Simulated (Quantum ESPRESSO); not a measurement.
# Angle-resolved view of monolayer TiSeS, part 2 of 2

Aim: the bands that angle-resolved photoemission would see on monolayer TiSeS, and the vacuum level.

Quantum ESPRESSO 7.5; DFT, PBEsol, plane waves, ultrasoft GBRV pseudopotentials, scalar-relativistic.

So far. Step 2 (The crystal that the slab is cut from): The run ends at a pressure of -2.86 GPa, with forces up to 0.17 eV/Å. Step 6 (Projected DOS and spectra): At the Fermi level the DOS is 0.89 states/eV a cell, and on the broadened curves Ti 3d holds 67 % of the total there.

## (7) Bands by layer

The bands are solved at chosen points on the fixed potential, and their plane-wave coefficients give each state's share by layer.

Contents of bands.in:

```
&control
  calculation = 'bands'
  prefix = 'pes'
  outdir = './tmp'
  pseudo_dir = './pp'
  verbosity = 'high'
  tefield = .true.
  dipfield = .true.
/
&system
  ibrav = 0
  nat = 3
  ntyp = 3
  ecutwfc = 40.0
  ecutrho = 200.0
  occupations = 'smearing'
  nbnd = 20
  smearing = 'fd'
  degauss = 0.00367
  edir = 3
  emaxpos = 0.98
  eopreg = 0.04
  eamp = 0.0
/
&electrons
  conv_thr = 1.8e-08
  mixing_beta = 0.3
  electron_maxstep = 120
  mixing_mode = 'local-TF'
  diago_full_acc = .true.
/
ATOMIC_SPECIES
Se 78.9710 se_pbesol_v1.uspp.F.UPF
Ti 47.8670 ti_pbesol_v1.4.uspp.F.UPF
S 32.0600 s_pbesol_v1.4.uspp.F.UPF
CELL_PARAMETERS angstrom
 3.364245510 -0.000000010 0.000000000
 -1.682122770 2.913522140 0.000000000
 0.000000000 0.000000000 17.920309110
ATOMIC_POSITIONS crystal
Se 0.666666660 0.333333330 0.583888890
Ti 0.333333340 0.666666670 0.492519770
S -0.000000000 0.000000000 0.416334880
K_POINTS crystal
48
 0.33333333 0.33333333 0.00000000 1
 0.31666667 0.31666667 0.00000000 1
 0.30000000 0.30000000 0.00000000 1
 0.28333333 0.28333333 0.00000000 1
 0.26666667 0.26666667 0.00000000 1
 0.25000000 0.25000000 0.00000000 1
 ! [... 40 more points ...]
 0.36666667 0.26666667 0.00000000 1
 0.35000000 0.30000000 0.00000000 1
```

Run with:

```console
OMP_NUM_THREADS=1 mpirun -n 4 pw.x -nk 4 -in bands.in > bands.out
```

Wall time 21 s (4 MPI ranks of Intel Xeon Platinum 8488C (Sapphire Rapids), shared host).

A(k,E), total over k along the path and E. Zero: Fermi level.

Ten even steps from '0' (0.0 eV⁻¹) to '9' (6.0 eV⁻¹), each cell a mean:
```
321000244310001222220000022223
001222100000000011000000000000
001222210000000000012222222100
654322223310001355543332333456
223332222344345200000000000222
000012222225953221000000012000
000000000014242001222222210000
000000000230002221000000000000
000000123210001222222222100000
000012233321012322220000110000
001222212001210020012222243100
553221222223442234222222113455
334442120122112101101234454333
012223202200000120132100001210
220023441000000003432000000022
654432012210000122121222222246
001000000012222100002100001210
000000000000000000000122221000
000000000000000000000000000000
000000000000000000000000000000
000000000000000000000000000000
000000000000000000000000000000
```
Columns: k along the path (Å⁻¹) from 0 to 2.95; rows upwards: E (eV) from -7.7 to 3.39.

A(k,E), top over k along the path and E. Zero: Fermi level.

Values in eV⁻¹, 12 rows by 16 columns, each cell a mean:
```
0.19 0.16 0.16 0.26 0.36 0.19 0.04 0.10 0.22 0.17 0.12 0.04 0.02 0.14 0.20 0.19
0.21 0.10 0.11 0.17 0.19 0.06 0.03 0.04 0.16 0.33 0.27 0.14 0.06 0.08 0.16 0.23
0.15 0.26 0.29 0.29 0.33 0.49 0.59 0.54 0.35 0.10 0.04 0.02 0.01 0.03 0.14 0.13
0.01 0.01 0.02 0.03 0.04 0.30 0.50 0.49 0.17 0.10 0.10 0.10 0.11 0.14 0.03 0.01
0.01 0.02 0.04 0.27 0.53 0.42 0.03 0.16 0.57 0.52 0.41 0.42 0.43 0.07 0.02 0.01
0.07 0.27 0.50 0.53 0.45 0.29 0.35 0.32 0.35 0.29 0.39 0.39 0.38 0.68 0.24 0.07
0.88 0.78 0.44 0.25 0.17 0.14 0.15 0.16 0.10 0.33 0.11 0.20 0.29 0.36 0.84 0.88
0.24 0.22 0.39 0.42 0.14 0.06 0.01 0.03 0.12 0.23 0.48 0.16 0.07 0.07 0.15 0.24
0.62 0.52 0.34 0.14 0.21 0.19 0.16 0.18 0.20 0.20 0.26 0.38 0.35 0.35 0.40 0.61
0.02 0.02 0.01 0.01 0.01 0.02 0.06 0.04 0.01 0.01 0.02 0.19 0.26 0.26 0.18 0.03
0.01 0.01 0.00 0.00 0.00 0.00 0.00 0.00 0.00 0.00 0.00 0.01 0.02 0.01 0.01 0.01
0.00 0.00 0.00 0.00 0.00 0.00 0.00 0.00 0.00 0.00 0.00 0.00 0.00 0.00 0.00 0.00
```
Columns: k along the path (Å⁻¹) from 0 to 2.95; rows upwards: E (eV) from -7.7 to 3.39.

A(k,E), middle over k along the path and E. Zero: Fermi level.

Values in eV⁻¹, 12 rows by 16 columns, each cell a mean:
```
0.58 0.46 0.44 0.58 0.63 0.26 0.04 0.13 0.41 0.48 0.31 0.09 0.07 0.23 0.45 0.57
0.91 0.88 0.80 0.61 0.42 0.11 0.04 0.05 0.30 0.81 1.11 1.30 1.39 1.37 1.26 1.00
0.92 0.95 0.96 0.93 0.91 1.04 0.87 0.97 0.75 0.26 0.17 0.17 0.18 0.21 0.55 0.83
0.03 0.04 0.07 0.12 0.13 0.39 0.89 0.64 0.41 0.47 0.46 0.40 0.38 0.35 0.08 0.03
0.02 0.02 0.03 0.11 0.32 0.29 0.04 0.12 0.35 0.33 0.24 0.18 0.15 0.04 0.02 0.02
0.05 0.14 0.23 0.30 0.27 0.18 0.20 0.19 0.21 0.13 0.19 0.22 0.21 0.30 0.13 0.05
0.55 0.46 0.34 0.27 0.32 0.54 0.72 0.66 0.38 0.39 0.26 0.34 0.46 0.45 0.50 0.55
0.11 0.17 0.37 0.48 0.34 0.17 0.04 0.07 0.30 0.35 0.43 0.22 0.10 0.10 0.17 0.11
0.36 0.32 0.33 0.29 0.38 0.36 0.30 0.33 0.37 0.37 0.31 0.17 0.11 0.12 0.18 0.35
0.02 0.02 0.01 0.01 0.02 0.05 0.11 0.07 0.03 0.01 0.02 0.15 0.16 0.16 0.11 0.02
0.00 0.00 0.01 0.01 0.01 0.01 0.01 0.01 0.01 0.01 0.01 0.01 0.01 0.01 0.01 0.00
0.00 0.00 0.00 0.00 0.00 0.00 0.00 0.00 0.00 0.00 0.00 0.00 0.00 0.00 0.00 0.00
```
Columns: k along the path (Å⁻¹) from 0 to 2.95; rows upwards: E (eV) from -7.7 to 3.39.

A(k,E), bottom over k along the path and E. Zero: Fermi level.

Ten even steps from '_' (0.00 eV⁻¹) to '@' (1.33 eV⁻¹), each cell a mean:
```
::::..______::++**==::______::--::::--::__________::::::::::
____..::::--::__________________....________________________
____________..______________________________________________
::::............::::..______..------::::..____________..::::
__................::==++--====::______________________....__
__________....::::::::==%%++::::::..______________..::______
____________________..--..--::____..::::::::::::::..________
__________________..::______::....__________________________
____________..::::....________....::......::::::..__________
________..--::::--==--..__..--==::::--::..______....________
____..--::......::____..::::____::____..::::::::::--::..____
****==::..::====------++**++--====**========----::::--******
++====**##++::::....--::..::--::__......::==**##%%@@##--==++
__..++==::::..__----__________::--....----..______..::++..__
--==..__..==##**..______________..++**--::..__________..----
@@##******==....--::..______..::--::::==::----====------++@@
__..::..____________::------::..________----________::==::__
__________________________________________..--------::______
____________________________________________________________
____________________________________________________________
____________________________________________________________
____________________________________________________________
```
Columns: k along the path (Å⁻¹) from 0 to 2.95; rows upwards: E (eV) from -7.7 to 3.39.

Peaks of A(k,E) at the labelled points: for each region the eleven nearest the zero at most, each over 6 % of that point's highest, and the highest may be left out; weight and spread sum the levels within three half widths or 0.3 eV, so near peaks share levels. Peaks of the spectral function, the first 40 of 81 rows:

```csv
point,weight on,E (eV),A (1/eV),weight near the peak,rms spread of levels (eV)
K,total,-4.46,4.758,3,0.116
K,total,-4.22,8.252,3,0.116
K,total,-2.92,4.283,1,0
K,total,-2.54,5.134,2,0.073
K,total,-2.4,5.028,2,0.073
K,total,1.4,4.739,3,0.12
K,total,1.64,7.627,3,0.12
K,total,3.24,4.292,2,0.131
K,top,-4.22,3.086,0.787,0.024
K,top,-2.92,1.676,0.404,0
K,top,-2.4,2.028,0.554,0.049
K,top,1.64,1.158,0.344,0.076
K,top,3.22,0.784,0.296,0.126
K,middle,-4.46,0.682,0.436,0.116
K,middle,-4.22,1.218,0.436,0.116
K,middle,-2.52,1.23,0.553,0.072
K,middle,-2.4,1.522,0.553,0.072
K,middle,1.4,2.904,1.779,0.12
K,middle,1.64,4.428,1.779,0.12
K,middle,3.22,2.273,0.93,0.129
K,bottom,-4.48,2.459,0.995,0.118
K,bottom,-4.24,1.879,0.995,0.118
K,bottom,-2.92,1.568,0.369,0
K,bottom,-2.54,2.104,0.53,0.029
K,bottom,1.4,0.363,0.273,0.111
K,bottom,1.64,0.764,0.273,0.111
K,bottom,3.24,0.456,0.38,0.111
Γ,total,-4.9,3.995,1,0
Γ,total,-2.54,8.017,2,0
Γ,total,-1.76,4.086,1,0
Γ,total,0.62,12,4,0.047
Γ,total,0.98,4.724,1,0
Γ,top,-4.9,0.828,0.207,0
Γ,top,-2.54,0.516,0.125,0
Γ,top,-1.76,1.448,0.361,0
Γ,top,0.66,3.361,0.885,0.026
Γ,top,0.98,0.583,0.097,0
Γ,middle,-4.9,1.553,0.389,0
Γ,middle,-2.54,3.049,0.763,0
Γ,middle,-1.76,0.673,0.159,0
```

States with weight above 0.08 nearest the zero at K of the zone, within the window kept, -5.5 to 3.4 eV (levels that the program groups as degenerate share a row):

```csv
E (eV),"weight, total","weight, top","weight, middle","weight, bottom"
-4.47,1.00,0.01,0.14,0.58
-4.23,1.00,0.29,0.08,0.37
-4.22,1.00,0.49,0.21,0.04
-2.92,1.00,0.40,0.03,0.37
-2.54,1.00,0.07,0.23,0.51
-2.40,1.00,0.48,0.33,0.02
1.39,1.00,0.03,0.62,0.07
1.61,1.00,0.11,0.62,0.11
1.66,1.00,0.21,0.54,0.09
3.23,1.00,0.19,0.54,0.09
```

States with weight above 0.08 nearest the zero at Γ of the zone, within the window kept, -5.5 to 3.4 eV (levels that the program groups as degenerate share a row):

```csv
E (eV),"weight, total","weight, top","weight, middle","weight, bottom"
-4.90,1.00,0.21,0.39,0.29
-2.54,2.00,0.12,0.76,0.59
-1.76,1.00,0.36,0.16,0.22
0.56,2.00,0.07,1.33,0.12
0.66,2.00,0.81,0.17,0.55
0.98,1.00,0.10,0.35,0.27
```

States with weight above 0.08 nearest the zero at M of the zone, within the window kept, -5.5 to 3.4 eV (levels that the program groups as degenerate share a row):

```csv
E (eV),"weight, total","weight, top","weight, middle","weight, bottom"
-5.51,1.00,0.26,0.16,0.32
-4.40,1.00,0.36,0.10,0.34
-3.01,1.00,0.15,0.30,0.36
-2.67,1.00,0.08,0.18,0.45
-2.06,1.00,0.40,0.22,0.19
-0.96,1.00,0.47,0.11,0.18
-0.06,1.00,0.10,0.38,0.26
1.71,1.00,0.00,0.86,0.02
2.11,1.00,0.05,0.68,0.05
```

## (8) Without the dipole correction: self-consistent run

Leaving out the dipole correction shows the spurious field between unlike faces.

Contents of scf.in:

```
&control
  calculation = 'scf'
  prefix = 'pes'
  outdir = './tmp'
  pseudo_dir = './pp'
  tprnfor = .true.
/
&system
  ibrav = 0
  nat = 3
  ntyp = 3
  ecutwfc = 40.0
  ecutrho = 200.0
  occupations = 'smearing'
  nbnd = 20
  smearing = 'fd'
  degauss = 0.00367
/
&electrons
  conv_thr = 1.8e-08
  mixing_beta = 0.3
  electron_maxstep = 120
  mixing_mode = 'local-TF'
/
ATOMIC_SPECIES
Se 78.9710 se_pbesol_v1.uspp.F.UPF
Ti 47.8670 ti_pbesol_v1.4.uspp.F.UPF
S 32.0600 s_pbesol_v1.4.uspp.F.UPF
CELL_PARAMETERS angstrom
 3.364245510 -0.000000010 0.000000000
 -1.682122770 2.913522140 0.000000000
 0.000000000 0.000000000 17.920309110
ATOMIC_POSITIONS crystal
Se 0.666666660 0.333333330 0.583888890
Ti 0.333333340 0.666666670 0.492519770
S -0.000000000 0.000000000 0.416334880
K_POINTS automatic
12 12 1 0 0 0
```

Run with:

```console
OMP_NUM_THREADS=1 mpirun -n 4 pw.x -nk 4 -in scf.in > scf.out
```

Wall time 20 s (4 MPI ranks); 80 s of CPU time.

Residual by cycle:

cycle, log10 residual and a bar from the least value:
```
        1        0.8 ##############################
        2        0.6 #############################
        4       -0.8 ########################
        5       -1.1 #######################
        7       -1.6 #####################
        8       -1.9 ####################
       10       -2.9 ################
       11       -3.3 ##############
       13       -4.6 #########
       14       -5.1 #######
       16       -6.6 #
       17       -6.9
```

The run finished; it serves as a test, and its numbers are not taken as the result.

## (9) Without the dipole correction: planar potential

Contents of pp.in:

```
&inputpp
  prefix = 'pes'
  outdir = './tmp'
  filplot = 'v.dat'
  plot_num = 11
/
```

Contents of average.in:

```
1
v.dat
1.0
400
3
3.779
```

Run with:

```console
OMP_NUM_THREADS=1 pp.x -in pp.in > pp.out
OMP_NUM_THREADS=1 average.x < average.in > average.out
```

Wall time 3.5 s (1 MPI rank).

The run finished; it serves as a test, and its numbers are not taken as the result.

## (10) Projected DOS and spectra

Contents of projwfc.in:

```
&projwfc
  prefix = 'pes'
  outdir = './tmp'
  filpdos = 'pes'
  ngauss = 0
  degauss = 0.01102
  DeltaE = 0.05
  Emin = -30.84
  Emax = 11.16
/
```

Run with:

```console
OMP_NUM_THREADS=1 mpirun -n 4 projwfc.x -in projwfc.in > projwfc.out
```

The job ended after 1.6 s (4 MPI ranks).

The run finished; it serves as a test, and its numbers are not taken as the result.

## (11) Summary of results

* work function: 5.39 eV (other face 5.49 eV)

What this shows: The Fermi level of monolayer TiSeS lies 5.39 eV (other face 5.49 eV) below the vacuum. At 21.2 eV the valence spectrum has its highest listed peaks within 10.8 eV at 1.5 eV (Se 4p), 2.2 eV (Se 4p), 2.8 eV (mixed, Se 4p leading) and 4.3 eV (Se 4p). At 1486.7 eV the valence spectrum has its highest listed peaks within 13 eV at 1.5 eV (Se 4p), 2.1 eV (Se 4p), 2.9 eV (Se 4p), 4.3 eV (Se 4p) and 12.3 eV (Se 4s). The shell named is the one with most of the intensity, cross sections included, not always the one with most states there. In the main run, from 1486.7 eV towards hard X-rays the Se 4s share grows by 28 points, as its cross section falls more slowly with photon energy than those of the shells it gains on. The run has no spin polarisation and ends without a clear gap; magnetic or distorted states weren't searched for. The structure comes from a computed Materials Project entry, not from a measurement. Small or evenly spaced maxima in the DOS and spectra can be ripples of the k-mesh.

[Logs are printed without paths, hosts, clocks, repeated set-up lines and the standing remarks that a program may print on its own settings, such as how far it seeks lower states.]

[Hosts, paths, dates, database ids (printed as entryN), source tags and the programs' standing remarks are cut or masked in the printed files.]

[Maps of the electrostatic potential energy from the unnamed code leave out the sawtooth potential of an applied field or a dipole correction, so their vacuum need not be flat; work functions include it.]
